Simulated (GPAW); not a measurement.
Planning a run of GPAW 26.7.0 on HfS2. The input:

```python
import json
import numpy as np
from gpaw.mpi import world
from gpaw.response.g0w0 import G0W0

gw = G0W0('full.gpw',
    filename='gw',
    kpts=[0, 9],
    bands=(10, 14),
    ecut=24,
    nbands=42,
    truncation='2D',
    integrate_gamma='sphere',
    q0_correction=True,
    frequencies={'type': 'nonlinear', 'domega0': 0.15, 'omega2': 15.0},
    eta=0.1,
    nblocksmax=True)
gw.calculate()
res = {mode: {k: v for k, v in r.items() if k != 'sigma_eskwn'}
       for mode, r in gw.all_results.items()}

if world.rank == 0:
    with open('result.json', 'w') as f:
        json.dump(res, f, default=lambda x: x.tolist())
```

```sh
mpirun -n 4 gpaw python run.py
```

The stored states that it reads are on a 9×9×1 mesh. The cell holds 3 atoms: 1 Hf and 2 S. Its edges and angles: a = 3.640 Å, b = 3.640 Å, c = 13.900 Å, α = 90.0°, β = 90.0°, γ = 120.0°. It derives from HfS2. Vacuum lies along c.

How long will it take on 4 MPI ranks of Arm Neoverse V1, shared host, and how much memory?

It took 59 s; on shared hardware allow 30 s to 2 min. Peak host memory was 1.9 GiB.

The screening grows as filled bands × empty bands × pairs of k points, times the square of the screening basis for the matrix.

[Paths, hosts, dates, memory and timing lines, banners, echoed tables and standing remarks are left out of the program output.]

[Logs are printed without paths, hosts, clocks, repeated set-up lines and the standing remarks that a program may print on its own settings, such as how far it seeks lower states.]

[Runs of the session that timed out or met a known fault of the program may be left out.]

[Hosts, paths, dates, database ids (printed as entryN), source tags and the programs' standing remarks are cut or masked in the printed files.]
